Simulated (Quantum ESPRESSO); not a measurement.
## Projected density of states of magnetic FeAgO2

Aim: the densities of states of FeAgO2 in the lowest state of several starts.

Method: PBEsol; plane waves with GBRV 1.5 PBEsol potentials, no spin-orbit coupling, in Quantum ESPRESSO 7.5.

The database entry behind the starting cell has ideal inner coordinates that were not refined, so it need not match the best structure at ambient conditions.

### Step 1. Set-up

Symmetry: P6_3/mmc, No. 194, hexagonal system. The conventional cell has a = 3.039 Å, b = 3.039 Å, c = 12.395 Å, α = 90.00°, β = 90.00°, γ = 120.00°. Fe has 6 O at 2.04 Å nearest. Nearest to Ag lie 2 O at 2.07 Å. Nearest to O lie 3 Fe at 2.04 Å and 1 Ag at 2.07 Å. Farther neighbours and most contacts between anions are not listed.

The cell comes from the Crystallography Open Database.

### Step 2. Ground-state run

This state came out lowest in a comparison of starts that is told elsewhere.

File pw.in:

```
&CONTROL
  calculation = 'scf'
  prefix = 'pwscf'
  outdir = './tmp'
  pseudo_dir = './pseudo'
  disk_io = 'low'
/
&SYSTEM
  ibrav = 0
  celldm(1) = 8
  nat = 8
  ntyp = 4
  ecutwfc = 40
  ecutrho = 280
  nbnd = 64
  occupations = 'smearing'
  smearing = 'fd'
  degauss = 0.00367493
  nspin = 2
  starting_magnetization(1) = 0.25
  starting_magnetization(2) = -0.25
  starting_magnetization(3) = 0
  starting_magnetization(4) = 0
/
&ELECTRONS
  conv_thr = 1.6d-08
  electron_maxstep = 150
  mixing_beta = 0.3
/
ATOMIC_SPECIES
Fe1    55.8450 fe_pbesol_v1.5.uspp.F.UPF
Fe2    55.8450 fe_pbesol_v1.5.uspp.F.UPF
Ag    107.8682 ag_pbesol_v1.4.uspp.F.UPF
O      15.9990 o_pbesol_v1.2.uspp.F.UPF
CELL_PARAMETERS alat
   0.7178597115922    0.0000000000000    0.0000000000000
  -0.3589298557961    0.6216847465920    0.0000000000000
   0.0000000000000    0.0000000000000    2.9278944143421
ATOMIC_POSITIONS crystal
Fe1     0.0000000000    0.0000000000    0.0000000000
Fe2     0.0000000000    0.0000000000    0.5000000000
Ag      0.3333333333    0.6666666667    0.2500000000
Ag      0.6666666667    0.3333333333    0.7500000000
O       0.3333333333    0.6666666667    0.0833000000
O       0.6666666667    0.3333333333    0.5833000000
O       0.3333333333    0.6666666667    0.4167000000
O       0.6666666667    0.3333333333    0.9167000000
K_POINTS automatic
8 8 2 0 0 0
```

The run is started by

```console
OMP_NUM_THREADS=1 mpirun -n 4 pw.x -nk 4 -in pw.in > pw.out
```

What it wrote:

```text
Program PWSCF v.7.5 starts

     Message from routine setup:
     using ibrav=0 with symmetry is DISCOURAGED, use correct ibrav instead

     K-points division:     npool     =       4
     Subspace diagonalization in iterative solution of the eigenvalue problem:

     bravais-lattice index     =            0
     lattice parameter (alat)  =       8.0000  a.u.
     unit-cell volume          =     669.0139 (a.u.)^3
     number of atoms/cell      =            8
     number of atomic types    =            4
     number of electrons       =        94.00
     number of Kohn-Sham states=           64
     kinetic-energy cutoff     =      40.0000  Ry
     charge density cutoff     =     280.0000  Ry
     scf convergence threshold =      1.6E-08
     mixing beta               =       0.3000
     number of iterations used =            8  plain     mixing
     Exchange-correlation= SLA  PW   PSX  PSC
                           (   1   4  10   8   0   0   0)

     celldm(1)=   8.000000  celldm(2)=   0.000000  celldm(3)=   0.000000
     celldm(4)=   0.000000  celldm(5)=   0.000000  celldm(6)=   0.000000

     crystal axes: (cart. coord. in units of alat)
               a(1) = (   0.717860   0.000000   0.000000 )
               a(2) = (  -0.358930   0.621685   0.000000 )
               a(3) = (   0.000000   0.000000   2.927894 )

     reciprocal axes: (cart. coord. in units 2 pi/alat)
               b(1) = (  1.393030  0.804266 -0.000000 )
               b(2) = (  0.000000  1.608532  0.000000 )
               b(3) = (  0.000000 -0.000000  0.341542 )

     PseudoPot. # 1 for Fe read from file:
     fe_pbesol_v1.5.uspp.F.UPF
     Pseudo is Ultrasoft + core correction, Zval = 16.0

     PseudoPot. # 2 for Fe read from file:
     fe_pbesol_v1.5.uspp.F.UPF
     Pseudo is Ultrasoft + core correction, Zval = 16.0

     PseudoPot. # 3 for Ag read from file:
     ag_pbesol_v1.4.uspp.F.UPF
     Pseudo is Ultrasoft + core correction, Zval = 19.0

     PseudoPot. # 4 for O  read from file:
     o_pbesol_v1.2.uspp.F.UPF
     Pseudo is Ultrasoft + core correction, Zval =  6.0

     atomic species   valence    mass     pseudopotential
     Fe1              16.00    55.84500     Fe( 1.00)
     Fe2              16.00    55.84500     Fe( 1.00)
     Ag               19.00   107.86820     Ag( 1.00)
     O                 6.00    15.99900     O ( 1.00)

     Starting magnetic structure
     atomic species   magnetization
     Fe1             0.250
     Fe2            -0.250
     Ag              0.000
     O               0.000

     12 Sym. Ops., with inversion, found

   Cartesian axes

     site n.     atom                  positions (alat units)
         1        Fe1    tau(   1) = (   0.0000000   0.0000000   0.0000000  )
         2        Fe2    tau(   2) = (   0.0000000   0.0000000   1.4639472  )
         3        Ag     tau(   3) = (  -0.0000000   0.4144565   0.7319736  )
         4        Ag     tau(   4) = (   0.3589299   0.2072282   2.1959208  )
         5        O      tau(   5) = (  -0.0000000   0.4144565   0.2438936  )
         6        O      tau(   6) = (   0.3589299   0.2072282   1.7078408  )
         7        O      tau(   7) = (  -0.0000000   0.4144565   1.2200536  )
         8        O      tau(   8) = (   0.3589299   0.2072282   2.6840008  )

     number of k points=    20  Fermi-Dirac smearing, width (Ry)=  0.0037
                       cart. coord. in units 2pi/alat
        k(    1) = (   0.0000000   0.0000000   0.0000000), wk =   0.0078125
        k(    2) = (   0.0000000   0.0000000  -0.1707712), wk =   0.0078125
        k(    3) = (   0.0000000   0.2010665   0.0000000), wk =   0.0468750
        k(    4) = (   0.0000000   0.2010665  -0.1707712), wk =   0.0468750
        k(    5) = (   0.0000000   0.4021331   0.0000000), wk =   0.0468750
        [... 15 further k-points ...]

     Dense  grid:    53045 G-vectors     FFT dimensions: (  32,  32, 125)

     Smooth grid:    22877 G-vectors     FFT dimensions: (  24,  24,  96)

     Check: negative core charge=   -0.000025
     Generating pointlists ...
     new r_m :   0.1984 (alat units)  1.5869 (a.u.) for type    1
     new r_m :   0.1984 (alat units)  1.5869 (a.u.) for type    2
     new r_m :   0.2013 (alat units)  1.6107 (a.u.) for type    3
     new r_m :   0.1984 (alat units)  1.5869 (a.u.) for type    4

     Initial potential from superposition of free atoms

     starting charge      90.9999, renormalised to      94.0000
     Starting wfcs are   68 randomized atomic wfcs

     Self-consistent Calculation

     iteration #  1     ecut=    40.00 Ry     beta= 0.30
     Davidson diagonalization with overlap
     ethr =  1.00E-02,  avg # of iterations =  4.3

     total energy              =   -1184.71827238 Ry
     estimated scf accuracy    <      83.48779381 Ry

     total magnetization       =    -0.00 Bohr mag/cell
     absolute magnetization    =     0.85 Bohr mag/cell

     iteration #  2     ecut=    40.00 Ry     beta= 0.30
     Davidson diagonalization with overlap
     ethr =  1.00E-02,  avg # of iterations =  4.7

     total energy              =   -1213.37693336 Ry
     estimated scf accuracy    <     195.97669439 Ry

     total magnetization       =     0.00 Bohr mag/cell
     absolute magnetization    =     0.28 Bohr mag/cell

     [... further iterations left out ...]

     iteration # 26     ecut=    40.00 Ry     beta= 0.30
     Davidson diagonalization with overlap
     ethr =  1.07E-10,  avg # of iterations =  1.1

     total energy              =   -1220.28621379 Ry
     estimated scf accuracy    <       0.00000002 Ry

     total magnetization       =    -0.00 Bohr mag/cell
     absolute magnetization    =     9.31 Bohr mag/cell

     iteration # 27     ecut=    40.00 Ry     beta= 0.30
     Davidson diagonalization with overlap
     ethr =  2.38E-11,  avg # of iterations =  2.0

     Magnetic moment per site  (integrated on atomic sphere of radius R)
     atom   1 (R=0.198)  charge= 13.1467  magn=  3.6967
     atom   2 (R=0.198)  charge= 13.1452  magn= -3.6963
     atom   3 (R=0.201)  charge= 15.3389  magn= -0.0000
     atom   4 (R=0.201)  charge= 15.3389  magn= -0.0000
     atom   5 (R=0.198)  charge=  5.5365  magn=  0.2874
     atom   6 (R=0.198)  charge=  5.5356  magn= -0.2875
     atom   7 (R=0.198)  charge=  5.5356  magn= -0.2875
     atom   8 (R=0.198)  charge=  5.5365  magn=  0.2874

     End of self-consistent calculation

     [... lines left out ...]
     the Fermi energy is    11.7558 ev

!    total energy              =   -1220.28621381 Ry
     estimated scf accuracy    <          5.2E-09 Ry
     smearing contrib. (-TS)   =      -0.00284751 Ry
     internal energy E=F+TS    =   -1220.28336629 Ry

     The total energy is F=E-TS. E is the sum of the following terms:
     one-electron contribution =    -637.26318946 Ry
     hartree contribution      =     361.04514606 Ry
     xc contribution           =    -143.88740301 Ry
     ewald contribution        =    -800.17791989 Ry

     total magnetization       =    -0.00 Bohr mag/cell
     absolute magnetization    =     9.31 Bohr mag/cell

     convergence has been achieved in  27 iterations

=------------------------------------------------------------------------------=
   JOB DONE.
=------------------------------------------------------------------------------=
```

The job ended after 75 s (4 MPI ranks of Intel Xeon Platinum 8488C (Sapphire Rapids), shared host; peak memory 0.74 GiB; 5 min of CPU time).

Spin moment in the atom's sphere by atom:

```
atom  spin moment in the atom's sphere (μB)
 Fe1                                   3.70
 Fe2                                  -3.70
 Ag3                                   0.00
 Ag4                                   0.00
  O5                                   0.29
  O6                                  -0.29
  O7                                  -0.29
  O8                                   0.29
```

This step gave:

```yaml
smearing_term_ts: 0.03874 eV
magnetization: 0 μB
absolute_magnetization: 9.31 μB
final_state: antiferromagnetic
```

(Continued in part 2 of 2.)

[Logs and program files are shortened in this print: banners, set-up blocks, solver, clock and traceback lines can be left out without a mark of their own.]

[Logs are printed without paths, hosts, clocks, repeated set-up lines and the standing remarks that a program may print on its own settings, such as how far it seeks lower states.]

[Hosts, paths, dates, database ids (printed as entryN), source tags and the programs' standing remarks are cut or masked in the printed files.]

[Where a cell is said to come from a database of computed structures, the database is the Materials Project.]
